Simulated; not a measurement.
**Vibrations at VN3H in C (Fd-3m)**

Aim: the vibrational modes that VN3H brings to C (Fd-3m) at charge 0. Model: a cell of 250 host atoms with 1 site emptied, 3 N put on sites of the host and 1 H added, relaxed beforehand.

What was measured. C-H stretch, tentatively VN3H centre: 3107 cm⁻¹ at 300 K, by FTIR microscopy, transmission; sample: CO2-rich single-crystal diamond plates, HPHT treated (“Shift of CO2-I absorption bands in diamond: a pressure or compositional effect  A FTIR mapping study”, 2021, arxiv:2102.00244). The runs below try to reproduce this.

Main program and level: unnamed code; plane-wave PAW DFT, PBEsol; finite-displacement force constants among the atoms nearest to a defect, the others at rest.

## (1) The starting structure

The cell holds 250 atoms: 246 C, 3 N and 1 H. Cell: a = 12.565 Å, b = 12.565 Å, c = 12.565 Å, α = 60.0°, β = 60.0°, γ = 60.0°. It derives from C (space group Fd-3m). Nearest the centre at fractional (0.450, 0.450, 0.450): H250 at 0.54 Å, C174 at 1.63 Å, N125 at 1.67 Å, N134 at 1.67 Å, N126 at 1.67 Å, C76 at 2.50 Å, C86 at 2.50 Å, C78 at 2.50 Å.

The cell's shortest repeat is 12.6 Å.

## (2) Vibrational modes, charge 0

Forces under small displacements give the force constants. A mode that lives on the defect needs only the atoms around it, at up to six displacements each.

The 5 atoms nearest to the defect's starting centre are displaced in turn, the others stay at rest.

phon.q0/input.yaml reads:

```yaml
crystal:
  lattice:
    - [0.0, 8.8845075, 8.8845075]
    - [8.8845075, 0.0, 8.8845075]
    - [8.8845075, 8.8845075, 0.0]
  atoms:
    - { symbol: C, position: [3.93729e-05, 6.539166e-05, 0.0002054859] }
    - { symbol: C, position: [0.05002053007, 0.05006448214, 0.05020458717] }
    - { symbol: C, position: [1.961472e-05, 6.34805e-05, 0.20023728945] }
    - { symbol: C, position: [0.04997805007, 0.05013732544, 0.25019164844] }
    - { symbol: C, position: [1.670312e-05, 1.289595e-05, 0.40024168348] }
    - { symbol: C, position: [0.04997823991, 0.05013801425, 0.45020541327] }
    - { symbol: C, position: [1.924458e-05, 6.401632e-05, 0.60019356471] }
    - { symbol: C, position: [0.05001944554, 0.05006511498, 0.6502251322] }
    - { symbol: C, position: [3.930678e-05, 6.480963e-05, 0.80020525931] }
    - { symbol: C, position: [0.05005693573, 0.05006495186, 0.85019674479] }
    - { symbol: C, position: [1.975967e-05, 0.2000969256, 0.00020295839] }
    - { symbol: C, position: [0.04997803133, 0.25005178701, 0.05027671387] }
    - { symbol: C, position: [1.347068e-05, 0.20005426219, 0.20019328117] }
    - { symbol: C, position: [0.04996728684, 0.25008948185, 0.25022822083] }
    - { symbol: C, position: [1.360943e-05, 0.20005476056, 0.40025228045] }
    - { symbol: C, position: [0.04997832382, 0.25005286382, 0.4502062376] }
    - { symbol: C, position: [1.910394e-05, 0.20009772761, 0.60019404732] }
    - { symbol: C, position: [0.05014068685, 0.25004705077, 0.65018514661] }
    - { symbol: C, position: [7.150394e-05, 0.20008436708, 0.8001794728] }
    - { symbol: C, position: [0.05014144695, 0.2500464082, 0.85014139656] }
    - { symbol: C, position: [1.636803e-05, 0.40010304012, 0.00015195384] }
    - { symbol: C, position: [0.04997728473, 0.45006800951, 0.05027676476] }
    - { symbol: C, position: [1.444566e-05, 0.40011370625, 0.20019258968] }
    - { symbol: C, position: [0.04997798777, 0.45006840127, 0.25019149626] }
    - { symbol: C, position: [1.710559e-05, 0.40010313894, 0.40024182596] }
    - { symbol: C, position: [0.04991983919, 0.44996967466, 0.45010765041] }
    - { symbol: C, position: [0.00056560837, 0.39999255398, 0.60001044002] }
    - { symbol: C, position: [0.05167973198, 0.44999711515, 0.6494182729] }
    - { symbol: C, position: [0.00056616453, 0.39999255684, 0.79994562409] }
    - { symbol: C, position: [0.04991943879, 0.44996886356, 0.85051807869] }
[... 94 lines left out ...]
    - { symbol: "N", position: [0.39594394667, 0.3957357311, 0.39587087402] }
    - { symbol: "N", position: [0.3959452083, 0.39573420346, 0.61296407547] }
[... 7 lines left out ...]
    - { symbol: "N", position: [0.39594546465, 0.61282627211, 0.39587214323] }
[... 109 lines left out ...]
    - { symbol: C, position: [0.80011032584, 0.80002198701, 0.40022176824] }
    - { symbol: C, position: [0.85013622541, 0.8499506591, 0.45019467293] }
    - { symbol: C, position: [0.80018122026, 0.8000386612, 0.60014604857] }
    - { symbol: C, position: [0.85013458155, 0.84995127505, 0.65023118877] }
    - { symbol: C, position: [0.80010917806, 0.80002201894, 0.80015962759] }
    - { symbol: C, position: [0.85006868884, 0.8500473154, 0.8501863834] }
    - { symbol: H, position: [0.50292754927, 0.43244191064, 0.432583719] }
  host:
    repeats: [5, 5, 5]
    atoms:
      - { symbol: C, position: [0.0, 0.0, 0.0] }
      - { symbol: C, position: [0.25, 0.25, 0.25] }
basis:
  ecutwfc: 420
  xc_grid: 2
hamiltonian:
  xc: pbesol
kpoints:
  mp_grid: { grid: [1, 1, 1] }
scf:
  occupations: { method: fermi_dirac, width: 0.01 }
  max_iter: 60
output: {}
checkpoint:
  read: "../q0.relax_smeared.run"
  write: "../phon.q0.run"
  compress: false
  write_wavefunctions: false
  write_every: 100000
phonons:
  supercell: [1, 1, 1]
  displaced_sites: [124, 125, 133, 173, 249]
```

The run is started by

```
$ dft run input.yaml --threads 4 --pin off --max-ram 18841MiB --backend cpu --events-out ev --progress --plain --runs-dir out
```

Numbers of over 12 decimals in the logs are rounded to 6 here.

What it wrote:

```text
[... repeated set-up lines and file paths are left out, and long positions are rounded to six places ...]
Warning: the atoms were moved onto the symmetric positions of the space group found under crystal.symmetry.tolerance 1.0e-5 (fractional; [...]
Warning: at least one further symmetry operation maps every atom of the structure, as the run holds it, onto an atom to within 2.14e-5 (fractional), and is not used: no operation is sought that the atoms, as the run holds them, miss by more than 2.00e-5, [...]
Warning: checkpoint.read: the run can stay near the saved state's solution: 36 site(s) moved relative to the saved geometry (max |Δs| = 1.960e-6 fractional); [...]
Engine: dft, aarch64-unknown-linux-gnu
Pseudopotentials: kind: paw
Pseudopotential: C, paw, valence charge 4, recommended cutoff 420 eV (normal), C.paw
Pseudopotential: N, paw, valence charge 5, recommended cutoff 420 eV (normal), N.paw
Pseudopotential: H, paw, valence charge 1, recommended cutoff 420 eV (normal), H.paw
Functional definition: PBEsol
  exchange = pbesol_x
  correlation = pbesol_c
Crystal: 250 atoms, lattice volume = 1402.588 Å³
Basis set: ecut = 420 eV, 27317 PW (Γ), exchange–correlation on 180×180×180 points (8 copies of the dense FFT grid, shifted against one another)
Bands: 750, of which v1, the nominal top of the filled ones, is band 500 counted from 1 (499 counted from 0)
Symmetry: 2 space group operations
k-points: 1
Non-local potential: C, projectors of the file, l = 0: 2, l = 1: 2, l = 2: 1
Non-local potential: N, projectors of the file, l = 0: 2, l = 1: 2, l = 2: 1
Non-local potential: H, projectors of the file, l = 0: 2, l = 1: 1
PAW form: soft (Blöchl's): semilocal exchange-correlation on the pseudo side does not see the compensation charge
PAW frozen core: C, regenerated for the run's functional, and the local potential with it (the file was generated under x = pbe(κ = 0.804, μ = 0.219515), c = pbe(β = 0.066725))
PAW frozen core: N, regenerated for the run's functional, and the local potential with it (the file was generated under x = pbe(κ = 0.804, μ = 0.219515), c = pbe(β = 0.066725))
PAW one-centre angular grid: C, 110 points (default); XC on 64 Gauss nodes
PAW one-centre angular grid: N, 110 points (default); XC on 64 Gauss nodes
PAW one-centre angular grid: H, 110 points (default); XC on 64 Gauss nodes
Initial density: read from a saved state, or passed on in memory by an earlier SCF of this step, an earlier step, the calling program or the single point that the run made first, carried with its atoms to this geometry
Initial wavefunctions: pseudopotential atomic-orbital guess
Functional: x = pbesol(κ = 0.804, μ = 0.123457), c = pbesol(β = 0.046)
iter 1 solved again at ethr=1.23e-7 eV; its pass at ethr=3.10e-3 eV (dr2=1.23e-3 eV) is discarded
SCF iter   1: F=—  HF=-61824.506392 eV  |F-HF|=—  |Δ(HF+E_count)|=         —  Δρ=1.13e-6  dr2=1.14e-8  ethr=1.23e-7  ⟨swp⟩=14.0  Hψ=5838  notcnv=0  defer=1
eigensolver tolerance schedule: the retry pair's looser diagonalisation over-reported the residual by 107166.34 of it (diagonalisation noise at an unbounded share of the residual, at the tolerance the schedule requests for it); [...]
preconditioner: auto → Resta (q_TF=auto, 2.579 Å⁻¹)  ε∞=4.3  [insulator: Δε(μ)=3.852 eV  Ē_g=17.145 eV  σ=0.010 eV  W_gap=1.00  n_scr=410 (ndim 8)  ℏωp=31.4 eV  f_vac=0.000  D(μ)=0.00/eV (n_scr^D=0)  ε∞_Penn≈4.3]
SCF iter   2: F=—  HF=-61824.508885 eV  |F-HF|=—  |Δ(HF+E_count)|=   2.49e-3  Δρ=6.57e-7  dr2=4.00e-9  ethr=1.14e-12  ⟨swp⟩=4.0  Hψ=2291  notcnv=0  defer=1
SCF iter   3: F=—  HF=-61824.508885 eV  |F-HF|=—  |Δ(HF+E_count)|=  2.55e-10  Δρ=2.60e-7  dr2=6.89e-10  ethr=1.00e-12  ⟨swp⟩=2.0  Hψ=1005  notcnv=0  defer=1
SCF iter   4: F=—  HF=-61824.508885 eV  |F-HF|=—  |Δ(HF+E_count)|=  1.46e-11  Δρ=8.64e-8  dr2=8.48e-11  ethr=1.00e-12  ⟨swp⟩=1.0  Hψ=506  notcnv=0  defer=1
[...]
SCF 6 converged in 7 iterations: F = -61824.508835 eV  dr2 = 3.01e-12
[...]
SCF 7 converged in 4 iterations: F = -61824.508842 eV  dr2 = 6.64e-13
[...]
SCF 8 converged in 7 iterations: F = -61824.508840 eV  dr2 = 3.19e-12
[...]
SCF 9 converged in 4 iterations: F = -61824.508837 eV  dr2 = 6.85e-13
[...]
SCF 10 converged in 7 iterations: F = -61824.508730 eV  dr2 = 3.68e-12
[...]
SCF 11 converged in 4 iterations: F = -61824.508718 eV  dr2 = 5.20e-12
[...]
SCF 12 converged in 7 iterations: F = -61824.508720 eV  dr2 = 3.57e-12
[...]
SCF 13 converged in 4 iterations: F = -61824.508727 eV  dr2 = 5.47e-12
[...]
SCF 14 converged in 8 iterations: F = -61824.508767 eV  dr2 = 1.74e-13
[...]
SCF 15 converged in 4 iterations: F = -61824.508763 eV  dr2 = 1.80e-12
[...]
SCF 16 converged in 8 iterations: F = -61824.508767 eV  dr2 = 1.95e-13
[...]
SCF 17 converged in 4 iterations: F = -61824.508769 eV  dr2 = 1.85e-12
[...]
SCF 18 converged in 7 iterations: F = -61824.508762 eV  dr2 = 5.58e-12
[...]
SCF 19 converged in 4 iterations: F = -61824.508768 eV  dr2 = 1.89e-12
SCF converged after 5 iterations
Free energy (F): -61824.508885 eV
Harris-Foulkes:  -61824.508885 eV  (|F-HF|=2.18e-11)
Internal energy: -61824.508885 eV  (E = F + TS)
E sigma→0 (E₀):  -61824.508885 eV
Fermi energy:    15.539885 eV
--- Per-component energies (eV) ---
  E_band       = 4348.552444
  E_kinetic    = 23147.627377
  E_local      = -15484.544273  (includes V_loc(G=0)·N_el)
  E_nonlocal   = 6715.044341
  E_hartree    = 3395.821511
  E_xc         = -12104.886780
  E_vxc        = -15080.487089  (∫ρ·V_xc dr)
  E_paw        = -23831.302038  (= ΣΔE_a)
  E_vpaw       = -1740.732022  (= ΣTr[D̂ρ^β])
  E_aug_tail   = 0.001110  (compensation charges beyond the density's cutoff)
  E_ewald      = -43667.545154
  E_core_change = 5.275021  (= ΣΔE_core)
  E_smearing   = -0.000000  (= −TS)
  E_closure    = -0.000000  (closes the sum)
  Σ components = -61824.508885   (vs F -61824.508885, Δ=0.00e0)
--- Forces (eV/Å), atoms counted from 1 ---
  atom   1  C      0.00002186     0.00001651     0.00001651
  atom   2  C     -0.00034185    -0.00011614    -0.00011614
  [... 73 atoms left out ...]
  atom  76  C     -0.00116003     0.00064878     0.00064878
  [... 1 atom left out ...]
  atom  78  C     -0.00105162     0.00061687     0.00070842
  [... 7 atoms left out ...]
  atom  86  C     -0.00105162     0.00070842     0.00061687
  [... 29 atoms left out ...]
  atom 116  C     -0.00003571    -0.00021142     0.00109961
  [... 7 atoms left out ...]
  atom 124  C     -0.00003571     0.00109961    -0.00021142
  atom 125  N     -0.00015166    -0.00067701    -0.00067701
  atom 126  N      0.00074135    -0.00030560    -0.00121130
  [... 7 atoms left out ...]
  atom 134  N      0.00074135    -0.00121130    -0.00030560
  [... 39 atoms left out ...]
  atom 174  C      0.00242346    -0.00150570    -0.00150570
  [... 75 atoms left out ...]
  atom 250  H     -0.00143661     0.00044279     0.00044279
  max |Σ_I F_I| component: 2.57e-7 eV/Å
--- Band table (eV) ---
  k-point 0: bands = ["-8.3407", "-7.5251", "-7.4147", "-7.4146", [... 742 left out ...] "24.2817", "24.2829", "24.2829", "24.2859"]
--- Phonons: 18 displaced members + reference (amplitude 0.0025 Å, Σ member SCF iterations 102) ---
  symmetry images taken by strict's conditions (phonons.symmetry_images: auto; settled by no image being taken that strict refuses)
  force constants formed among 5 of 250 sites (N 124, N 125, N 133, C 173, H 249); the other 245 at rest. The modes move the named sites alone.
  the frequencies, the zero-point energy and the sums are of the block with the acoustic sum rule laid on its rows. Row sums over every site: 3.4e-4 eV/Å² at the most
  transpose residual: 1.2e-4 eV/Å²
  largest component of a force at the reference: 2.4e-3 eV/Å on a named site, 1.2e-3 eV/Å on a site at rest
  frequencies among the named sites at Γ of the cell (cm⁻¹): 674.51 674.51 700.31 853.35 916.57 924.90 924.92 938.99 938.99 950.92 980.31 980.32 1305.95 1306.02 3103.65
  unstable modes among the named sites: 0
  frequencies as built, with no sum rule (cm⁻¹): 674.51 674.51 700.31 853.35 916.57 924.90 924.92 938.99 938.99 950.92 980.31 980.32 1305.97 1306.04 3103.65
  zero-point energy: 1.002674 eV/cell   skipped modes (ω ≤ 0): 0
  not written: the harmonic force-constant file, the file of eigenvectors (these modes' are written with the force constants), the density of states and the dispersion, which are of every site
```

Elapsed: 11 min, on 4 threads of Arm Neoverse V1, shared host; peak memory 3 GiB; 42 min of CPU time.

Frequencies (cm⁻¹): 675, 675, 700, 853, 917, 925, 925, 939, 939, 951, 980, 980, 1306, 1306, 3104.

The highest modes, neighbours within 0.3 cm⁻¹ together, with the atoms that hold the largest share of the mass-weighted motion:

```csv
mode (cm⁻¹),modes,mostly on,share
3104,1,H250,0.93
1306,2,H250,0.83
980,2,C174,0.68
951,1,3 N atoms,0.95
939,2,3 N atoms,0.97
925,2,3 N atoms,0.85
917,1,3 N atoms,1.00
853,1,C174,0.84
```

Displacements in the mode at 3104 cm⁻¹, the longest set to 1:

```csv
atom,x,y,z
H250,-0.58,0.58,0.58
C174,0.05,-0.05,-0.05
```

The same force constants with one atom's mass changed (harmonic; one of equivalent atoms and modes; a selection: the three modes with most weight on each atom were tried, and rows pass where the shift fits the atom's share). 0.113 u is the muon, whose zero-point motion makes the harmonic value poor.

```csv
atom,mass (u),new mass (u),mode (cm⁻¹),with the new mass (cm⁻¹),old over new
C174,12.011,13.003,980,958,1.024
C174,12.011,13.003,853,825,1.034
C174,12.011,14.003,980,947,1.035
C174,12.011,14.003,853,800,1.067
H250,1.008,0.113,3104,8970,0.346
H250,1.008,2.014,3104,2280,1.361
H250,1.008,2.014,1306,1085,1.204
H250,1.008,3.016,3104,1938,1.602
```

## (3) Summary of results

```
atoms displaced                             : 5
highest modes                               : 3104, 1306 (2 modes), 980 (2 modes), 951 cm⁻¹
highest mode lies on                        : H250, share 0.93
frequencies (PBEsol), computed and measured : 3104 and 3107 cm⁻¹
```

What this shows: The highest mode among the displaced atoms lies at 3104 cm⁻¹, with a share of 0.93 on H250. More than 3 % above the host's highest zone-centre mode (1307 cm⁻¹, from a linear-response run of the host's unit cell, which may be at another functional or a lower cutoff, so it is good to some per cent) lie 3104 cm⁻¹ (H250). A mode above the host's spectrum can't spread into the crystal, and holding atoms can only lower the highest mode, so that one is local unless the host has higher modes off the zone centre. In the relaxed cell the nearest neighbours of H250 are C174 at 1.08 Å, N126 at 1.92 Å and N134 at 1.92 Å. Deuterium moves the 3104 cm⁻¹ mode to 2280 cm⁻¹, a ratio of 1.361 against √2 = 1.414 for a hydrogen on a fixed wall. These values are harmonic: anharmonicity lowers a free stretch of hydrogen by some per cent, and for hydrogen in a short hydrogen bond or a bridge it is much larger. Against the measured 3107 cm⁻¹ (arxiv:2102.00244), the nearest computed mode is 3104 cm⁻¹: 3 cm⁻¹ too low (0 %). The measured line is paired with the nearest computed mode by frequency alone. Limits: harmonic modes at zero temperature, the far atoms held, one cell of 250 atoms sampled at the zone centre, and PBEsol's own bond lengths, which move frequencies by a few per cent.

[Logs are printed without paths, hosts, clocks, repeated set-up lines and the standing remarks that a program may print on its own settings, such as how far it seeks lower states.]

[Hosts, paths, dates, database ids (printed as entryN), source tags and the programs' standing remarks are cut or masked in the printed files.]

[For some hosts the program warned that the k-mesh of the response run may be too coarse for force constants and the static dielectric constant; such warnings are not shown here.]
